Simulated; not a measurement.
# KCdF3 (Pm-3m): phonons and vibrational spectra, part 2 of 2

Aim: the phonons of KCdF3 (Pm-3m) at a cell relaxed beforehand at this level. After the zone centre comes a 4×4×4 q mesh on a 8×8×8 k mesh.

DFT PBEsol, scalar-relativistic, plane waves, PAW; PAW set soft_1.

So far. Step 2 (Modes at Γ): Before it was imposed, the acoustic sum rule was missed by 2.4e-4 eV/Å² and the charge sum rule by 7.6e-8 e. Small misses are needed for a sound result but don't prove that mesh and cutoff are converged. The lowest optical mode is imaginary, 42.3i cm⁻¹, so the energy falls along it.

**3. Response at finite wavevector**

Stability and thermal properties need the whole zone. Linear response on a 4×4×4 q mesh gives force constants as far as a supercell of that size would, and the tensors from the zone-centre run are typed in so that the long-range dipole term is interpolated apart.

Contents of input.yaml:

```yaml
crystal:
  lattice:
    - [4.3853585298, 0.0, 0.0]
    - [0.0, 4.3853585298, 0.0]
    - [0.0, 0.0, 4.3853585298]
  atoms:
    - { symbol: K, position: [0.0, 0.0, 0.0] }
    - { symbol: Cd, position: [0.5, 0.5, 0.5] }
    - { symbol: F, position: [0.0, 0.5, 0.5] }
    - { symbol: F, position: [0.5, 0.0, 0.5] }
    - { symbol: F, position: [0.5, 0.5, 0.0] }
kpoints:
  mp_grid: { grid: [8, 8, 8] }
hamiltonian:
  xc: pbesol
  pseudopotentials: { kind: paw, paw: { folder: soft_1 }, xc_functional: pbe }
scf:
  occupations: { method: fixed }
output:
  eigenvalues: true
phonons:
  method: dfpt
  qmesh: [4, 4, 4]
  temperatures: { t_max: 1000, t_step: 50 }
  qpath:
    path:
      - [[0.0, 0.0, 0.0], [0.0, 0.5, 0.0], [0.5, 0.5, 0.0], [0.0, 0.0, 0.0], [0.5, 0.5, 0.5], [0.0, 0.5, 0.0]]
      - [[0.5, 0.5, 0.5], [0.5, 0.5, 0.0]]
    npoints: 10
  non_analytic_term:
    high_frequency_dielectric_tensor: [[2.3682, 0.0, 0.0], [0.0, 2.3682, 0.0], [0.0, 0.0, 2.3682]]
    born_effective_charges:
      - { species: K, tensor: [[1.1973, 0.0, 0.0], [0.0, 1.1973, 0.0], [0.0, 0.0, 1.1973]] }
      - { species: Cd, tensor: [[2.324, 0.0, 0.0], [0.0, 2.324, 0.0], [0.0, 0.0, 2.324]] }
      - { species: F, tensor: [[-1.7887, 0.0, 0.0], [0.0, -0.8663, 0.0], [0.0, 0.0, -0.8663]] }
      - { species: F, tensor: [[-0.8663, 0.0, 0.0], [0.0, -1.7887, 0.0], [0.0, 0.0, -0.8663]] }
      - { species: F, tensor: [[-0.8663, 0.0, 0.0], [0.0, -0.8663, 0.0], [0.0, 0.0, -1.7887]] }
    source: "zone-centre run at this cell"
```

Launch:

```sh
$ dft run input.yaml --threads 4 --pin off --max-ram 10240MiB --backend cpu --events-out ev --progress --plain --runs-dir out
```

Numbers of over 12 decimals in the logs are rounded to 6 here.

What it wrote:

```text
[...]
Crystal: 5 atoms, lattice volume = 84.336 Å³
Basis set: ecut = 420 eV, 1647 PW (Γ), exchange–correlation on 60×60×60 points (8 copies of the dense FFT grid, shifted against one another)
Bands: 30, of which v1, the nominal top of the filled ones, is band 25 counted from 1 (24 counted from 0)
Symmetry: 48 space group operations
k-points: 35 of 512
[...]
SCF iter   1: F=—  HF=-12114.354701 eV  |F-HF|=—  |Δ(HF+E_count)|=         —  Δρ=2.08e-1  dr2=3.07e1  ethr=3.10e-3  ⟨swp⟩=4.4  Hψ=3814  notcnv=0  defer=66
[...]
SCF iter  12: F=-12105.116770 eV  HF=-12105.116770 eV  |F-HF|=3.64e-12  |Δ(HF+E_count)|=  1.46e-11  Δρ=8.08e-8  dr2=4.75e-12  ethr=1.00e-12  ⟨swp⟩=10.8  Hψ=5961  notcnv=0
SCF 1 converged in 12 iterations: F = -12105.116770 eV  dr2 = 4.75e-12
[...]
NSCF: frozen V_eff on 35 k-points
[...]
DFPT response loops at q = (0, 0, 0) (fractional): preconditioner auto → none (the input reference at scf.mixing.eps_inf says where Resta's filter doesn't serve); β = 0.50; Broyden in place of MSR1
[...]
SCF converged after 12 iterations
Free energy (F): -12105.116770 eV
[...]
Internal energy: -12105.116770 eV  (E = F + TS)
E sigma→0 (E₀):  -12105.116770 eV
Fermi energy:    3.943391 eV
[...]
--- Band table (eV; the first three rows and the last of 35) ---
  k-point 0: bands = [... 21 lower, 2.1032, 2.1631, 2.1631, 2.1631, 6.9032, 12.1362, 12.1362, 12.5074, ... 1 higher]
  k-point 1: bands = [... 21 lower, 2.1114, 2.1256, 2.1738, 2.1738, 7.1701, 12.1583, 12.2339, 12.5995, ... 1 higher]
  k-point 2: bands = [... 21 lower, 2.1096, 2.1096, 2.2236, 2.2236, 7.8869, 11.8975, 12.4788, 13.1197, ... 1 higher]
  k-point 34: bands = [... 21 lower, 2.5232, 2.5232, 3.9434, 3.9434, 11.5804, 11.5804, 11.5804, 12.7265, ... 1 higher]
--- Phonons (Γ-DFPT): 4 representative perturbations + reference (Σ response iterations 13) ---
  ASR residual: 2.261e-4 → 0.000e0 eV/Å²; symmetrization residual: 8.838e-6 eV/Å²
  ASR residual per site (eV/Å²): 3.64e-5 1.31e-5 2.26e-4 2.26e-4 2.26e-4
[...]
--- Phonons (arbitrary-q DFPT): 10 irreducible q on the 4×4×4 mesh ---
  q = [0.0000, 0.0000, 0.0000] (star 1, of the zone-centre solve; hermiticity 1.56e-6, symmetrization 1.21e-11): -42.28 -42.28 -42.28 -0.00 0.00 0.00 33.47 33.47 33.47 124.46 124.46 124.46 426.91 426.91 426.91
  q = [0.0000, 0.0000, 0.2500] (star 6, 9 solved perturbations in 1560 linear systems a pass and spin channel, the states on 200 of 512 k-point pairs; hermiticity 7.22e-7, symmetrization 1.57e-12): -37.55 -37.55 17.76 17.76 49.64 56.79 56.79 81.76 116.87 116.87 119.38 195.73 426.49 426.49 469.61
[...]
q = [0.0000, 0.2500, -0.5000] (star 12, 15 solved perturbations on 200 of 512 k-point pairs; hermiticity 8.73e-7, symmetrization 8.70e-13): -72.36 -32.29 -8.08 10.55 45.52 83.50 93.02 93.35 113.36 155.04 163.66 213.23 364.90 425.66 480.86
[...]
sum rule: each row above includes the acoustic sum rule's correction from the zone centre's row sums; it moved no ω² by more than (1.80 cm⁻¹)²
  mesh force constants: q→R imaginary residual 7.19e-19; ASR residual 2.261e-4 → 0.000e0 eV/Å²; symmetrization residual 1.243e-14 eV/Å²
  interpolated dispersion: 63 rows × 15 modes
  density of states and harmonic sums: on the 16×16×16 q-mesh, interpolated from the force constants of a 4×4×4 supercell (with the dipole–dipole term of supplied tensors)
  largest difference from the sums on the solved wave vectors: F 1.30e-1 eV, S 1.47e-4 and C_V 1.79e-5 eV/K
  zero-point energy: 0.137848 eV/cell   skipped modes (ω ≤ 0): 551, of them read as no rigid motion or as one in doubt: 548 (3.341e0 modes/cell left out, lowest -97.64 cm⁻¹)   left out of the sums: 2.23e-1 of the cell's modes: C_V's classical limit lies that fraction below 3 k_B per atom; for a crystal, a wire or a layer, F and S can be off by more, and a phonons.interpolated_qmesh denser along its periods is the remedy for the sampling
```

Run time: 14 min. Hardware: 4 threads of Arm Neoverse V1, shared host; peak memory 2.9 GiB; 57 min of CPU time.

Numbers from this step:

- sum-rule residual before enforcement: 2.26e-4 eV/Å²
- lowest frequency on the path: -97.64 cm⁻¹
- highest frequency on the path or at a solved wavevector: 508.7 cm⁻¹
- lowest mode on the q mesh (acoustic modes at Γ apart): -97.64 cm⁻¹

Frequencies (cm⁻¹) solved at each irreducible wavevector; negative means imaginary. Frequencies by wavevector, by row:

```tsv
q in reciprocal lattice units	star	mode 1	mode 2	mode 3	mode 4	mode 13	mode 14	mode 15
0 0 0	1	-42.3	-42.3	-42.3	0	426.9	426.9	426.9
0 0 0.25	6	-37.5	-37.5	17.8	17.8	426.5	426.5	469.6
0 0 -0.5	3	-31	-31	14.7	14.7	426.1	426.1	451.2
0 0.25 0.25	12	-59	-38.5	-28.8	42.4	385.3	426.1	484.9
0 0.25 -0.5	12	-72.4	-32.3	-8.1	10.6	364.9	425.7	480.9
0 -0.5 -0.5	3	-96.6	-45.9	-45.9	34.3	326.6	425.2	485.1
0.25 0.25 0.25	8	-64.2	-52.4	-52.4	4.1	384.8	384.8	498.3
0.25 0.25 -0.5	12	-77.5	-64	-51.1	-22.6	355.5	384.2	498.8
0.25 -0.5 -0.5	6	-97.1	-70.4	-70.4	3.5	326.5	372.3	503.2
-0.5 -0.5 -0.5	1	-97.6	-97.6	-97.6	-20.1	326.4	326.4	508.7
```

Interpolated from a 4×4×4 q mesh, with the LO-TO term (at Γ the limit along the path; where Γ stands inside the path, tables give the limit on arrival). The phonon branches at the labelled points (cm⁻¹):

```tsv
point	branch 1	branch 2	branch 3	branch 4	branch 12	branch 13	branch 14	branch 15
Γ	-42	-42	0	0	185	427	427	485
halfway	-38	-38	18	18	196	426	426	470
X	-31	-31	15	15	220	426	426	451
halfway	-72	-32	-8	11	213	365	426	481
M	-97	-46	-46	34	201	327	425	485
halfway	-59	-38	-29	42	196	385	426	485
Γ	-42	-42	0	0	185	427	427	485
halfway	-64	-52	-52	4	195	385	385	498
R	-98	-98	-98	-20	184	326	326	509
halfway	-78	-64	-51	-23	207	356	384	499
X	-31	-31	15	15	220	426	426	451
jump to R	-98	-98	-98	-20	184	326	326	509
halfway	-97	-70	-70	4	196	326	372	503
M	-97	-46	-46	34	201	327	425	485
```

Tetrahedra on a 16×16×16 mesh, mean over bins of 5 cm-1. Interpolated from a 4×4×4 q mesh. The phonon density of states by wavenumber; read off at these points:

```tsv
wavenumber (cm⁻¹)	phonon density of states (1/cm⁻¹/cell)
-98	0.00862
-82	0.0249
-62	0.0270
-48	0.0521
-42	0.0832
-32	0.0485
-18	0.0490
2	0.0152
18	0.0353
28	0.0579
32	0.0362
48	0.0573
68	0.0428
82	0.0403
98	0.0474
118	0.0595
122	0.0595
132	0.0489
148	0.0490
162	0.0436
182	0.0202
198	0.0553
212	0.0205
228	0
248	0
262	0
278	0
292	0
312	0
328	0.007
342	0.0133
362	0.0146
378	0.0155
392	0.0174
408	0.0220
422	0.0618
428	0.0219
442	0
458	0.00133
472	0.00851
492	0.0302
508	0.0101
```

The partial phonon density of states has structure finer than the step of the table below, so its rows give means over 20 cm⁻¹, whole bins alone (the curve runs from -107 to 534 cm⁻¹). Peaks (cm⁻¹: height): Cd 102.7: 0.0208, 122.8: 0.0208, 199.3: 0.0253, 420.9: 0.00402; F -66.5: 0.0270, -46.4: 0.0351, 46.3: 0.0264, 122.8: 0.0294, 199.3: 0.0203, 420.9: 0.0389, 485.3: 0.0350; K -38.3: 0.0344, -18.2: 0.0311, 30.1: 0.0162.

Phonopy on the run's constants, 13x13x13 mesh, Gaussian sigma 4.6 cm-1. Interpolated from a 4×4×4 q mesh. The partial phonon density of states by wavenumber; means over each step; values in 1/cm⁻¹/cell:

```tsv
wavenumber (cm⁻¹)	Cd	F	K
-80	2.9e-5	0.0238	4.4e-4
-60	1.2e-4	0.0254	0.00560
-40	4.9e-4	0.0292	0.0289
-20	4.7e-4	0.0125	0.0249
0	4.9e-4	0.00374	0.00695
20	0.00535	0.0173	0.0152
40	0.00533	0.0246	0.0149
60	0.00604	0.0217	0.0124
80	0.0102	0.0167	0.00931
100	0.0187	0.0187	0.00717
120	0.0191	0.0261	0.00709
140	0.0185	0.0256	0.00570
160	0.0157	0.0233	0.00470
180	0.0136	0.0111	0.00298
200	0.0215	0.0165	0.00308
220	0.00558	0.00350	3.7e-4
240	1.5e-5	9.6e-6	4.0e-7
260	0	0	0
280	0	0	0
300	0	4.7e-7	0
320	2.3e-5	0.00274	0
340	3.0e-4	0.0123	0
360	6.5e-4	0.0135	3.7e-6
380	9.9e-4	0.0148	1.0e-5
400	0.00155	0.0183	1.0e-5
420	0.00293	0.0287	6.4e-6
440	3.0e-4	0.00291	2.3e-7
460	1.2e-4	0.00285	2.3e-5
480	0.00124	0.0226	1.2e-4
500	7.6e-4	0.0210	4.5e-5
520	1.6e-5	0.00109	0
```

Symmetry leaves 10 wavevectors to solve. The lowest mode among them, the acoustic zeros apart, lies at q = (-0.5, -0.5, -0.5) and is imaginary, 97.6i cm⁻¹, so the energy falls along it.

**4. Isotope substitution, element Cd, natural mass 112.414 amu**

An isotope changes the mass and not the force constants, so no new electronic calculation is needed; the shifts show which modes move this element.

The same force constants with the mass of Cd changed from 112.414 to 115.905 u (phonopy, no LO-TO term). Both lists are sorted by frequency; levels can cross, so a row need not hold one and the same mode. Modes under 3 cm⁻¹ are left out. Isotope shifts, by row, the first 40 of 57 rows:

```tsv
q	rank	natural mass (cm⁻¹)	changed mass (cm⁻¹)
0 0 0	1	-42.28	-42.28
0 0 0	2	-42.28	-42.28
0 0 0	3	-42.28	-42.28
0 0 0	7	33.47	33.47
0 0 0	8	33.47	33.47
0 0 0	9	33.47	33.47
0 0 0	10	124.5	123.8
0 0 0	11	124.5	123.8
0 0 0	12	124.5	123.8
0 0 0	13	426.9	426.3
0 0 0	14	426.9	426.3
0 0 0	15	426.9	426.3
0 0 0.25	1	-37.55	-37.54
0 0 0.25	2	-37.55	-37.54
0 0 0.25	3	17.76	17.65
0 0 0.25	4	17.76	17.65
0 0 0.25	5	49.64	49.64
0 0 0.25	6	56.79	56.66
0 0 0.25	7	56.79	56.66
0 0 0.25	8	81.76	81.56
0 0 0.25	9	116.9	116.2
0 0 0.25	10	116.9	116.2
0 0 0.25	11	119.4	118.5
0 0 0.25	12	195.7	194.9
0 0 0.25	13	426.5	425.9
0 0 0.25	14	426.5	425.9
0 0 0.25	15	469.6	469.1
0 0 -0.5	1	-30.99	-30.99
0 0 -0.5	2	-30.99	-30.99
0 0 -0.5	3	14.69	14.61
0 0 -0.5	4	14.69	14.61
0 0 -0.5	5	61.44	61.44
0 0 -0.5	6	88.97	88.97
0 0 -0.5	7	88.97	88.97
0 0 -0.5	8	97.93	97.1
0 0 -0.5	9	97.93	97.1
0 0 -0.5	10	104.8	104.8
0 0 -0.5	11	136.7	135.9
0 0 -0.5	12	220.1	218
0 0 -0.5	13	426.1	425.4
```

A mode of this element alone would shift by -1.52 %. The highest zone-centre frequency without the field goes from 426.9 to 426.3 cm⁻¹ (-0.1 %).

**5. Another isotope, element K, natural mass 39.0983 amu**

The same for K, from 39.10 to 40.96 u.

The same force constants with the mass of K changed from 39.098 to 40.962 u (phonopy, no LO-TO term). Both lists are sorted by frequency; levels can cross, so a row need not hold one and the same mode. Modes under 3 cm⁻¹ are left out. Isotope shifts, by row, the first 40 of 57 rows:

```tsv
q	rank	natural mass (cm⁻¹)	changed mass (cm⁻¹)
0 0 0	1	-42.28	-41.66
0 0 0	2	-42.28	-41.66
0 0 0	3	-42.28	-41.66
0 0 0	7	33.47	33.47
0 0 0	8	33.47	33.47
0 0 0	9	33.47	33.47
0 0 0	10	124.5	124
0 0 0	11	124.5	124
0 0 0	12	124.5	124
0 0 0	13	426.9	426.9
0 0 0	14	426.9	426.9
0 0 0	15	426.9	426.9
0 0 0.25	1	-37.55	-36.99
0 0 0.25	2	-37.55	-36.99
0 0 0.25	3	17.76	17.71
0 0 0.25	4	17.76	17.71
0 0 0.25	5	49.64	49.64
0 0 0.25	6	56.79	56.68
0 0 0.25	7	56.79	56.68
0 0 0.25	8	81.76	80.53
0 0 0.25	9	116.9	116.5
0 0 0.25	10	116.9	116.5
0 0 0.25	11	119.4	118.5
0 0 0.25	12	195.7	195.7
0 0 0.25	13	426.5	426.5
0 0 0.25	14	426.5	426.5
0 0 0.25	15	469.6	469.5
0 0 -0.5	1	-30.99	-30.47
0 0 -0.5	2	-30.99	-30.47
0 0 -0.5	3	14.69	14.69
0 0 -0.5	4	14.69	14.69
0 0 -0.5	5	61.44	61.44
0 0 -0.5	6	88.97	88.42
0 0 -0.5	7	88.97	88.42
0 0 -0.5	8	97.93	97.93
0 0 -0.5	9	97.93	97.93
0 0 -0.5	10	104.8	102.4
0 0 -0.5	11	136.7	136.7
0 0 -0.5	12	220.1	220.1
0 0 -0.5	13	426.1	426.1
```

A mode of this element alone would shift by -2.30 %. The highest zone-centre frequency without the field goes from 426.9 to 426.9 cm⁻¹ (+0.0 %).

**6. What came out**

| Item | Value |
| --- | --- |
| space group (within 0.01 Å) | Pm-3m |
| volume per atom | 16.9 Å³ |
| gap on the k-mesh | 2.96 eV |
| highest optical mode at the zone centre (no LO-TO term) | 427 cm⁻¹ |
| top of the zone-centre spectrum with the field | 485 cm⁻¹ |
| lowest optical zone-centre mode | -42.3 cm⁻¹ |
| mean high-frequency dielectric constant | 2.37 |
| largest Born charge (third of the trace) | 2.32 e |
| lowest mode on the q mesh (acoustic modes at Γ apart) | -97.6 cm⁻¹ |
| highest frequency on the path or at a solved wavevector | 509 cm⁻¹ |
| imaginary modes on the 4×4×4 q mesh | yes |

Modes are clearly imaginary (beyond 10i cm⁻¹) at 10 of the 10 irreducible wavevectors, most at q = (-0.5, -0.5, -0.5) (97.6i cm⁻¹), so this structure is not a minimum of the energy. Without the field, the optical modes at Γ span -42 to 427 cm⁻¹ (negative means imaginary). The highest mode in this list at Γ, 426.9 cm⁻¹, is mostly motion of F (90 % of the kinetic energy). With the macroscopic field of the longitudinal modes the top of the zone-centre spectrum lies at 485 cm⁻¹, against 427 cm⁻¹ without it. Among the real modes, the strongest infrared line is at 427 cm⁻¹. The PAW files were made for PBE and serve the other functionals too. These are harmonic frequencies at zero temperature: anharmonic shifts, linewidths and thermal expansion are left out.

[Logs are printed without paths, hosts, clocks, repeated set-up lines and the standing remarks that a program may print on its own settings, such as how far it seeks lower states.]

[Hosts, paths, dates, database ids (printed as entryN), source tags and the programs' standing remarks are cut or masked in the printed files.]
